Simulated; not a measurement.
# TlCl: band edges against volume, part 2 of 3

Wanted: the band edges of TlCl over a range of volumes. The cell was relaxed beforehand at this level; its volume lies 10.6 % under that of the starting entry.

DFT LDA, scalar-relativistic, plane waves, PAW.

So far, gap on the ground-state mesh (eV): step 2 (tight relaxation) 1.57; step 3 (another volume, V/V0 1.06) 1.73.

The database entry behind the starting cell differs from later determinations by our own check (0.1 to 0.3 % short, probably kX units), so it need not match the best structure at ambient conditions.

### 5. Effective masses, V/V0 1.06

Central differences along 13 directions give the curvature at each extremum. Two step lengths are used, which the caption names.

input.yaml reads:

```yaml
crystal:
  lattice:
    - [3.7664308317, 0.0, 0.0]
    - [0.0, 3.7664308317, 0.0]
    - [0.0, 0.0, 3.7664308317]
  atoms:
    - { symbol: Tl, position: [0.0, 0.0, 0.0] }
    - { symbol: Cl, position: [0.5, 0.5, 0.5] }
kpoints:
  mp_grid: { grid: [8, 8, 8] }
hamiltonian:
  xc: lda
scf:
  occupations: { method: gaussian, width: 0.01 }
  n_extra_bands: 8
output:
  eigenvalues: true
  eigenstates:
    kpoints:
      - [0.0, 0.0, -0.5]
      - [0.004795569, 0.0, -0.5]
      - [0.0, 0.004795569, -0.5]
      - [0.0, 0.0, -0.495204431]
      - [0.003390979, 0.003390979, -0.5]
      - [0.003390979, -0.003390979, -0.5]
      - [0.003390979, 0.0, -0.496609021]
      - [0.003390979, 0.0, -0.503390979]
      [... 204 more points cut here ...]
checkpoint:
  read: start.run
  write: ck
  compress: false
  write_wavefunctions: false
  write_every: 100000
```

Run with:

```
$ dft run input.yaml --threads 4 --pin off --max-ram 8192MiB --backend cpu --events-out ev --progress --plain --runs-dir out
```

Numbers of over 12 decimals in the logs are rounded to 6 here.

Output:

```text
[...]
Crystal: 2 atoms, lattice volume = 53.431 Å³
Basis set: ecut = 420 eV, 1021 PW (Γ)
Bands: 18, of which v1, the nominal top of the filled ones, is band 10 counted from 1 (9 counted from 0)
Symmetry: 48 space group operations
[...]
k-points: 35 of 512
[...]
SCF iter   3: F=-12192.435371 eV  HF=-12192.435371 eV  |F-HF|=2.00e-11  |Δ(HF+E_count)|=  3.13e-10  Δρ=1.41e-6  dr2=4.71e-10  ethr=1.31e-11  ⟨swp⟩=1.0  Hψ=1711  notcnv=0
SCF 1 converged in 3 iterations: F = -12192.435371 eV  dr2 = 4.71e-10
[...]
SCF converged after 3 iterations
Free energy (F): -12192.435371 eV
[...]
Internal energy: -12192.435371 eV  (E = F + TS)
E sigma→0 (E₀):  -12192.435371 eV
Fermi energy:    6.500209 eV
[...]
--- Band table (eV; the first three rows and the last of 35) ---
  k-point 0: bands = [... 6 lower, 0.7977, 3.8653, 3.8653, 3.8653, 13.0918, 13.0918, 13.4900, 13.4900, ... 4 higher]
  k-point 1: bands = [... 6 lower, 0.6201, 3.9347, 3.9347, 4.0143, 11.7646, 13.1806, 13.2658, 13.2658, ... 4 higher]
  k-point 2: bands = [... 6 lower, 0.2247, 4.1091, 4.1091, 4.4422, 9.9239, 12.7331, 12.7331, 13.4309, ... 4 higher]
  k-point 34: bands = [... 6 lower, 3.3556, 3.3556, 3.3556, 3.3998, 7.7516, 7.7516, 7.7516, 18.5303, ... 4 higher]
```

The job ended after 1.8 s (4 threads of Arm Neoverse V2, shared host; peak memory 0.34 GiB; 6.5 s of CPU time).

Numbers from this step:

```
gap                             : 1.729 eV
least direct gap at the extrema : 1.729 eV
```

Principal masses from central differences at 0.008 and 0.03 1/Å; none where several bands meet, where no mass tensor could be fitted or where the gap at the point is too small for a parabola. Band extrema:

```csv
band,point,k1,k2,k3,valleys in the zone,degeneracy,E - E_VBM (eV),direct gap there (eV),m1 (m_e),m2 (m_e),m3 (m_e),DOS mass of one valley (m_e),conductivity mass (m_e),non-parabolicity (1/eV)
conduction,X,0,0,-0.5,3,1,1.729,1.729,0.14,0.262,0.262,0.213,0.203,-
conduction,R,-0.5,-0.5,-0.5,1,3,2.116,4.352,-,-,-,-,-,-
valence,X,0,0,-0.5,3,1,0,1.729,0.202,0.537,0.537,0.388,0.346,-
valence,Γ-R 0.39,0.1941,0.1941,0.1986,8,1,-0.4792,5.644,0.37,6.15,7.04,2.52,0.998,-
```

Cartesian directions of the cell. Directional masses, by row:

```csv
band,point,branch from the edge,offset from the edge (eV),m along 100 (m_e),m along 010 (m_e),m along 001 (m_e),m along 110 (m_e),m along 101 (m_e),m along 011 (m_e),m along 111 (m_e)
conduction,X,1,0,0.262,0.262,0.14,0.262,0.183,0.183,0.203
conduction,R,1,0,0.4,0.4,0.4,0.773,0.773,0.773,0.59
conduction,R,2,0,0.4,0.4,0.4,0.4,0.4,0.4,0.59
conduction,R,3,0,0.206,0.206,0.206,0.165,0.165,0.165,0.155
valence,X,1,0,0.536,0.536,0.202,0.536,0.294,0.294,0.346
valence,Γ-R 0.39,1,0,1,1,0.997,0.544,0.538,0.538,0.37
```

Band alignment, in eV, zero at the valence-band maximum:

```csv
,energy (eV)
conduction X,1.73
conduction R,2.12
conduction R,2.12
conduction R,2.12
valence X,0.00
valence Γ-R 0.39,-0.48
```

At V/V0 = 1.06 the gap is 1.73 eV, from X to X.

### 6. Another volume, V/V0 1.03

The next volume of the series.

The cell differs from the one that the last finished run ended in (a 3.766 → 3.731 Å, b 3.766 → 3.731 Å, c 3.766 → 3.731 Å).

input.yaml reads:

```yaml
crystal:
  lattice:
    - [3.7305578822, 0.0, 0.0]
    - [0.0, 3.7305578822, 0.0]
    - [0.0, 0.0, 3.7305578822]
  atoms:
    - { symbol: Tl, position: [0.0, 0.0, 0.0] }
    - { symbol: Cl, position: [0.5, 0.5, 0.5] }
kpoints:
  mp_grid: { grid: [8, 8, 8] }
hamiltonian:
  xc: lda
scf:
  occupations: { method: gaussian, width: 0.02 }
output:
  forces: true
  stress: true
  eigenvalues: true
```

Output:

```text
[...]
Crystal: 2 atoms, lattice volume = 51.918 Å³
Basis set: ecut = 420 eV, 1021 PW (Γ)
Bands: 14, of which v1, the nominal top of the filled ones, is band 10 counted from 1 (9 counted from 0)
Symmetry: 48 space group operations
[...]
k-points: 35 of 512
[...]
P = ⅓ Tr σ = -1.0321 GPa (-10.321 kbar)
--- Band table (eV; the first three rows and the last of 35) ---
  k-point 0: bands = [... 6 lower, 1.1503, 4.1485, 4.1485, 4.1485, 13.4382, 13.4382, 14.0280, 14.0280]
  k-point 1: bands = [... 6 lower, 0.9472, 4.2224, 4.2224, 4.3182, 12.2193, 13.5239, 13.7817, 13.7817]
  k-point 2: bands = [... 6 lower, 0.5044, 4.4079, 4.4079, 4.7862, 10.3664, 13.2027, 13.2027, 13.7639]
  k-point 34: bands = [... 6 lower, 3.6341, 3.6341, 3.6341, 3.8514, 8.0558, 8.0558, 8.0558, 19.1237]
[key lines of the parts left out:]
SCF converged after 6 iterations
Free energy (F): -12192.449289 eV
Fermi energy:    6.893393 eV
```

The job ended after 0.48 s (4 threads; peak memory 0.3 GiB).

The run ends at a pressure of -1.03 GPa.

### 7. Band mesh and path, band mesh 14×14×14, V/V0 1.03

input.yaml, the sections that differ from step 6:

```yaml
kpoints:
  mp_grid: { grid: [8, 8, 8] }
  band_path:
    path:
      - [[0.0, 0.0, 0.0], [0.0, 0.5, 0.0], [0.5, 0.5, 0.0], [0.0, 0.0, 0.0], [0.5, 0.5, 0.5], [0.0, 0.5, 0.0]]
      - [[0.5, 0.5, 0.5], [0.5, 0.5, 0.0]]
    npoints: 8
scf:
  occupations: { method: gaussian, width: 0.01 }
  n_extra_bands: 8
output:
  eigenvalues: true
  boltztrap: { nscf_kmesh: [14, 14, 14] }
checkpoint:
  read: start.run
  write: ck
  compress: false
  write_wavefunctions: false
  write_every: 100000
# crystal, hamiltonian: as in step 6
```

Output:

```text
[...]
Crystal: 2 atoms, lattice volume = 51.918 Å³
Basis set: ecut = 420 eV, 1021 PW (Γ)
Bands: 18, of which v1, the nominal top of the filled ones, is band 10 counted from 1 (9 counted from 0)
Symmetry: 48 space group operations
[...]
k-points: 35 of 512
[...]
--- Band table (eV; the first three rows and the last of 35) ---
  k-point 0: bands = [... 6 lower, 1.1503, 4.1485, 4.1485, 4.1485, 13.4382, 13.4382, 14.0280, 14.0280, ... 4 higher]
  k-point 1: bands = [... 6 lower, 0.9472, 4.2223, 4.2223, 4.3181, 12.2193, 13.5238, 13.7816, 13.7816, ... 4 higher]
  k-point 2: bands = [... 6 lower, 0.5044, 4.4079, 4.4079, 4.7861, 10.3664, 13.2027, 13.2027, 13.7639, ... 4 higher]
  k-point 34: bands = [... 6 lower, 3.6340, 3.6340, 3.6340, 3.8513, 8.0558, 8.0558, 8.0558, 19.1236, ... 4 higher]
[key lines of the parts left out:]
SCF converged after 3 iterations
Free energy (F): -12192.449289 eV
Fermi energy:    6.893364 eV
```

Elapsed: 1.4 s, on 4 threads; peak memory 0.3 GiB.

Electronic bands along the path, in eV, zero at the Fermi level of the run; v1 is the highest filled band, c1 the lowest empty one:

```csv
point,v4,v3,v2,v1,c1,c2,c3
Γ,-5.74,-2.75,-2.75,-2.75,6.54,6.54,7.13
halfway,-6.39,-2.48,-2.48,-2.11,3.47,6.31,6.31
X,-6.93,-2.20,-2.20,-0.83,0.83,5.53,5.53
halfway,-6.32,-3.56,-2.19,-2.04,2.43,4.50,6.34
M,-4.50,-4.47,-4.47,-2.17,3.98,3.98,7.31
halfway,-6.26,-3.65,-2.34,-1.42,3.02,4.71,6.39
Γ,-5.74,-2.75,-2.75,-2.75,6.54,6.54,7.13
halfway,-5.98,-3.26,-3.26,-1.58,3.77,3.77,4.47
R,-3.26,-3.26,-3.26,-3.04,1.16,1.16,1.16
halfway,-5.70,-3.55,-2.80,-2.30,2.67,2.81,5.52
X,-6.93,-2.20,-2.20,-0.83,0.83,5.53,5.53
jump to R,-3.26,-3.26,-3.26,-3.04,1.16,1.16,1.16
halfway,-3.96,-3.95,-3.95,-2.77,2.52,2.52,3.78
M,-4.50,-4.47,-4.47,-2.17,3.98,3.98,7.31
```

The electronic bands as a text plot (rows in eV, shown from -6.9 to 6.8 only):

```
    6.5 |++++       +      +++++  +++
    6.0 |+   ++   ++            ++ ++                ++++      +
    5.4 | +    ++++            +     +              +   ++
    4.8 |          +        ++++      ++                      +
    4.2 |  +        ++++++++          +++++       ++  ++
    3.7 |   +        ++ ++    +         ++           +       + ++
    3.1 |                 ++++             ++                 +
    2.5 |    +      +                     +      +++++      ++
    2.0 |     +    +                       +++   +++  ++   ++
    1.4 |      +  +                          +++++      + ++
    0.8 |       ++                                       +
    0.2 |
   -0.3 |
   -0.9 |      ****                                     **
   -1.5 |     *    *        ***      *****            **
   -2.1 |   ****************** *          *         **  **      *
   -2.6 |*****    *       *   *******      **     *******    ***
   -3.2 |          * *        **     *************** *    ***
   -3.8 |           * * ** ***               *  *****       **
   -4.4 |            ******                      *            ***
   -4.9 |             *                    **     **
   -5.5 |            *  ***       *       *         *
   -6.1 |***        *      ******* *******           *
   -6.6 |   ********                                  ****
         Γ      X      M          Γ            R        X|R     M
```

The path shows a direct gap of 1.65 eV (valence top at X, conduction bottom at X).

### 8. Effective masses, V/V0 1.03

input.yaml, the sections that differ from step 7:

```yaml
kpoints:
  mp_grid: { grid: [8, 8, 8] }
output:
  eigenvalues: true
  eigenstates:
    kpoints:
      - [0.0, 0.0, -0.5]
      - [0.004749894, 0.0, -0.5]
      - [0.0, 0.004749894, -0.5]
      - [0.0, 0.0, -0.495250106]
      - [0.003358682, 0.003358682, -0.5]
      - [0.003358682, -0.003358682, -0.5]
      - [0.003358682, 0.0, -0.496641318]
      - [0.003358682, 0.0, -0.503358682]
      [... 151 more points cut here ...]
# crystal, hamiltonian, scf, checkpoint: as in step 7
```

Output:

```text
[...]
Crystal: 2 atoms, lattice volume = 51.918 Å³
Basis set: ecut = 420 eV, 1021 PW (Γ)
Bands: 18, of which v1, the nominal top of the filled ones, is band 10 counted from 1 (9 counted from 0)
Symmetry: 48 space group operations
[...]
k-points: 35 of 512
[...]
--- Band table (eV; the first three rows and the last of 35) ---
  k-point 0: bands = [... 6 lower, 1.1503, 4.1485, 4.1485, 4.1485, 13.4382, 13.4382, 14.0280, 14.0280, ... 4 higher]
  k-point 1: bands = [... 6 lower, 0.9472, 4.2223, 4.2223, 4.3181, 12.2193, 13.5238, 13.7816, 13.7816, ... 4 higher]
  k-point 2: bands = [... 6 lower, 0.5044, 4.4079, 4.4079, 4.7861, 10.3664, 13.2027, 13.2027, 13.7639, ... 4 higher]
  k-point 34: bands = [... 6 lower, 3.6340, 3.6340, 3.6340, 3.8513, 8.0558, 8.0558, 8.0558, 19.1236, ... 4 higher]
[key lines of the parts left out:]
SCF converged after 3 iterations
Free energy (F): -12192.449289 eV
Fermi energy:    6.893364 eV
```

The job ended after 1.5 s (4 threads; peak memory 0.32 GiB; 5.3 s of CPU time).

Principal masses from central differences at 0.008 and 0.03 1/Å; none where several bands meet, where no mass tensor could be fitted or where the gap at the point is too small for a parabola. Band extrema:

```csv
band,point,k1,k2,k3,valleys in the zone,degeneracy,E - E_VBM (eV),direct gap there (eV),m1 (m_e),m2 (m_e),m3 (m_e),DOS mass of one valley (m_e),conductivity mass (m_e),non-parabolicity (1/eV)
conduction,X,0,0,-0.5,3,1,1.651,1.651,0.132,0.255,0.255,0.205,0.194,-
conduction,R,-0.5,-0.5,-0.5,1,3,1.988,4.205,-,-,-,-,-,-
valence,X,0,0,-0.5,3,1,0,1.651,0.184,0.516,0.516,0.366,0.323,-
```

At V/V0 = 1.03 the gap is 1.65 eV, from X to X, against 1.73 eV (X to X) at 1.06.

### 9. Another volume, V/V0 0.97

The next volume of the series.

The cell differs from the one that the last finished run ended in (a 3.731 → 3.657 Å, b 3.731 → 3.657 Å, c 3.731 → 3.657 Å).

input.yaml reads:

```yaml
crystal:
  lattice:
    - [3.6566659349, 0.0, 0.0]
    - [0.0, 3.6566659349, 0.0]
    - [0.0, 0.0, 3.6566659349]
  atoms:
    - { symbol: Tl, position: [0.0, 0.0, 0.0] }
    - { symbol: Cl, position: [0.5, 0.5, 0.5] }
kpoints:
  mp_grid: { grid: [8, 8, 8] }
hamiltonian:
  xc: lda
scf:
  occupations: { method: gaussian, width: 0.02 }
output:
  forces: true
  stress: true
  eigenvalues: true
```

Output:

```text
[...]
Crystal: 2 atoms, lattice volume = 48.894 Å³
Basis set: ecut = 420 eV, 949 PW (Γ)
Bands: 14, of which v1, the nominal top of the filled ones, is band 10 counted from 1 (9 counted from 0)
Symmetry: 48 space group operations
[...]
k-points: 35 of 512
[...]
P = ⅓ Tr σ = 1.2387 GPa (12.387 kbar)
--- Band table (eV; the first three rows and the last of 35) ---
  k-point 0: bands = [... 6 lower, 1.9295, 4.7716, 4.7716, 4.7716, 14.1934, 14.1934, 15.2045, 15.2045]
  k-point 1: bands = [... 6 lower, 1.6640, 4.8556, 4.8556, 4.9921, 13.1986, 14.2710, 14.9049, 14.9049]
  k-point 2: bands = [... 6 lower, 1.1131, 5.0672, 5.0672, 5.5499, 11.3376, 14.2185, 14.2185, 14.4859]
  k-point 34: bands = [... 6 lower, 4.2541, 4.2541, 4.2541, 4.8366, 8.7170, 8.7170, 8.7170, 20.4234]
[key lines of the parts left out:]
SCF converged after 6 iterations
Free energy (F): -12192.448629 eV
Fermi energy:    7.761814 eV
```

It took 0.48 s on 4 threads; peak memory 0.3 GiB; 1.3 s of CPU time.

The run ends at a pressure of 1.24 GPa.

### 10. Bands over the whole zone, band mesh 14×14×14, V/V0 0.97

input.yaml, the sections that differ from step 9:

```yaml
kpoints:
  mp_grid: { grid: [8, 8, 8] }
  band_path:
    path:
      - [[0.0, 0.0, 0.0], [0.0, 0.5, 0.0], [0.5, 0.5, 0.0], [0.0, 0.0, 0.0], [0.5, 0.5, 0.5], [0.0, 0.5, 0.0]]
      - [[0.5, 0.5, 0.5], [0.5, 0.5, 0.0]]
    npoints: 8
scf:
  occupations: { method: gaussian, width: 0.01 }
  n_extra_bands: 8
output:
  eigenvalues: true
  boltztrap: { nscf_kmesh: [14, 14, 14] }
checkpoint:
  read: start.run
  write: ck
  compress: false
  write_wavefunctions: false
  write_every: 100000
# crystal, hamiltonian: as in step 9
```

Output:

```text
[...]
Crystal: 2 atoms, lattice volume = 48.894 Å³
Basis set: ecut = 420 eV, 949 PW (Γ)
Bands: 18, of which v1, the nominal top of the filled ones, is band 10 counted from 1 (9 counted from 0)
Symmetry: 48 space group operations
[...]
k-points: 35 of 512
[...]
--- Band table (eV; the first three rows and the last of 35) ---
  k-point 0: bands = [... 6 lower, 1.9294, 4.7715, 4.7715, 4.7715, 14.1934, 14.1934, 15.2044, 15.2044, ... 4 higher]
  k-point 1: bands = [... 6 lower, 1.6639, 4.8556, 4.8556, 4.9920, 13.1986, 14.2709, 14.9048, 14.9048, ... 4 higher]
  k-point 2: bands = [... 6 lower, 1.1131, 5.0671, 5.0671, 5.5498, 11.3375, 14.2184, 14.2184, 14.4858, ... 4 higher]
  k-point 34: bands = [... 6 lower, 4.2540, 4.2540, 4.2540, 4.8366, 8.7169, 8.7169, 8.7169, 20.4234, ... 4 higher]
[key lines of the parts left out:]
SCF converged after 3 iterations
Free energy (F): -12192.448629 eV
Fermi energy:    7.761758 eV
```

The job ended after 1.3 s (4 threads; peak memory 0.3 GiB).

### 11. Effective masses, V/V0 0.97

input.yaml, the sections that differ from step 10:

```yaml
kpoints:
  mp_grid: { grid: [8, 8, 8] }
output:
  eigenvalues: true
  eigenstates:
    kpoints:
      - [0.0, 0.0, -0.5]
      - [0.004655812, 0.0, -0.5]
      - [0.0, 0.004655812, -0.5]
      - [0.0, 0.0, -0.495344188]
      - [0.003292156, 0.003292156, -0.5]
      - [0.003292156, -0.003292156, -0.5]
      - [0.003292156, 0.0, -0.496707844]
      - [0.003292156, 0.0, -0.503292156]
      [... 151 more points cut here ...]
# crystal, hamiltonian, scf, checkpoint: as in step 10
```

Output:

```text
[...]
Crystal: 2 atoms, lattice volume = 48.894 Å³
Basis set: ecut = 420 eV, 949 PW (Γ)
Bands: 18, of which v1, the nominal top of the filled ones, is band 10 counted from 1 (9 counted from 0)
Symmetry: 48 space group operations
[...]
k-points: 35 of 512
[...]
--- Band table (eV; the first three rows and the last of 35) ---
  k-point 0: bands = [... 6 lower, 1.9294, 4.7715, 4.7715, 4.7715, 14.1934, 14.1934, 15.2044, 15.2044, ... 4 higher]
  k-point 1: bands = [... 6 lower, 1.6639, 4.8556, 4.8556, 4.9920, 13.1986, 14.2709, 14.9048, 14.9048, ... 4 higher]
  k-point 2: bands = [... 6 lower, 1.1131, 5.0671, 5.0671, 5.5498, 11.3375, 14.2184, 14.2184, 14.4858, ... 4 higher]
  k-point 34: bands = [... 6 lower, 4.2540, 4.2540, 4.2540, 4.8366, 8.7169, 8.7169, 8.7169, 20.4234, ... 4 higher]
[key lines of the parts left out:]
SCF converged after 3 iterations
Free energy (F): -12192.448629 eV
Fermi energy:    7.761758 eV
```

Elapsed: 1.4 s, on 4 threads; peak memory 0.31 GiB; 5 s of CPU time.

At V/V0 = 0.97 the gap is 1.48 eV, from X to X, against 1.65 eV (X to X) at 1.03.

### 12. Another volume, V/V0 0.94

The next volume of the series.

The cell differs from the one that the last finished run ended in (a 3.657 → 3.619 Å, b 3.657 → 3.619 Å, c 3.657 → 3.619 Å).

input.yaml reads:

```yaml
crystal:
  lattice:
    - [3.6185728946, 0.0, 0.0]
    - [0.0, 3.6185728946, 0.0]
    - [0.0, 0.0, 3.6185728946]
  atoms:
    - { symbol: Tl, position: [0.0, 0.0, 0.0] }
    - { symbol: Cl, position: [0.5, 0.5, 0.5] }
kpoints:
  mp_grid: { grid: [8, 8, 8] }
hamiltonian:
  xc: lda
scf:
  occupations: { method: gaussian, width: 0.02 }
output:
  forces: true
  stress: true
  eigenvalues: true
```

Output:

```text
[...]
Crystal: 2 atoms, lattice volume = 47.382 Å³
Basis set: ecut = 420 eV, 925 PW (Γ)
Bands: 14, of which v1, the nominal top of the filled ones, is band 10 counted from 1 (9 counted from 0)
Symmetry: 48 space group operations
[...]
k-points: 35 of 512
[...]
P = ⅓ Tr σ = 2.7256 GPa (27.256 kbar)
--- Band table (eV; the first three rows and the last of 35) ---
  k-point 0: bands = [... 6 lower, 2.3616, 5.1150, 5.1150, 5.1150, 14.6058, 14.6058, 15.8493, 15.8493]
  k-point 1: bands = [... 6 lower, 2.0580, 5.2050, 5.2050, 5.3669, 13.7261, 14.6784, 15.5175, 15.5175]
  k-point 2: bands = [... 6 lower, 1.4458, 5.4316, 5.4316, 5.9749, 11.8717, 14.7689, 14.7689, 14.8781]
  k-point 34: bands = [... 6 lower, 4.6003, 4.6003, 4.6003, 5.3755, 9.0772, 9.0772, 9.0772, 21.1367]
[key lines of the parts left out:]
SCF converged after 6 iterations
Free energy (F): -12192.430136 eV
Fermi energy:    8.242350 eV
```

It took 0.48 s on 4 threads; peak memory 0.3 GiB; 1.3 s of CPU time.

The run ends at a pressure of 2.73 GPa.

### 13. Band mesh and path, band mesh 14×14×14, V/V0 0.94

input.yaml, the sections that differ from step 12:

```yaml
kpoints:
  mp_grid: { grid: [8, 8, 8] }
  band_path:
    path:
      - [[0.0, 0.0, 0.0], [0.0, 0.5, 0.0], [0.5, 0.5, 0.0], [0.0, 0.0, 0.0], [0.5, 0.5, 0.5], [0.0, 0.5, 0.0]]
      - [[0.5, 0.5, 0.5], [0.5, 0.5, 0.0]]
    npoints: 8
scf:
  occupations: { method: gaussian, width: 0.01 }
  n_extra_bands: 8
output:
  eigenvalues: true
  boltztrap: { nscf_kmesh: [14, 14, 14] }
checkpoint:
  read: start.run
  write: ck
  compress: false
  write_wavefunctions: false
  write_every: 100000
# crystal, hamiltonian: as in step 12
```

Output:

```text
[...]
Crystal: 2 atoms, lattice volume = 47.382 Å³
Basis set: ecut = 420 eV, 925 PW (Γ)
Bands: 18, of which v1, the nominal top of the filled ones, is band 10 counted from 1 (9 counted from 0)
Symmetry: 48 space group operations
[...]
k-points: 35 of 512
[...]
--- Band table (eV; the first three rows and the last of 35) ---
  k-point 0: bands = [... 6 lower, 2.3615, 5.1149, 5.1149, 5.1149, 14.6057, 14.6057, 15.8493, 15.8493, ... 4 higher]
  k-point 1: bands = [... 6 lower, 2.0579, 5.2049, 5.2049, 5.3669, 13.7260, 14.6784, 15.5174, 15.5174, ... 4 higher]
  k-point 2: bands = [... 6 lower, 1.4457, 5.4315, 5.4315, 5.9748, 11.8716, 14.7689, 14.7689, 14.8781, ... 4 higher]
  k-point 34: bands = [... 6 lower, 4.6002, 4.6002, 4.6002, 5.3755, 9.0771, 9.0771, 9.0771, 21.1366, ... 4 higher]
[key lines of the parts left out:]
SCF converged after 3 iterations
Free energy (F): -12192.430136 eV
Fermi energy:    8.242306 eV
```

It took 1.3 s on 4 threads; peak memory 0.29 GiB.

(Continued in part 3 of 3.)

[Launcher and loader lines and one remark on files are left out of these logs.]

[Logs are printed without paths, hosts, clocks, repeated set-up lines and the standing remarks that a program may print on its own settings, such as how far it seeks lower states.]

[Hosts, paths, dates, database ids (printed as entryN), source tags and the programs' standing remarks are cut or masked in the printed files.]
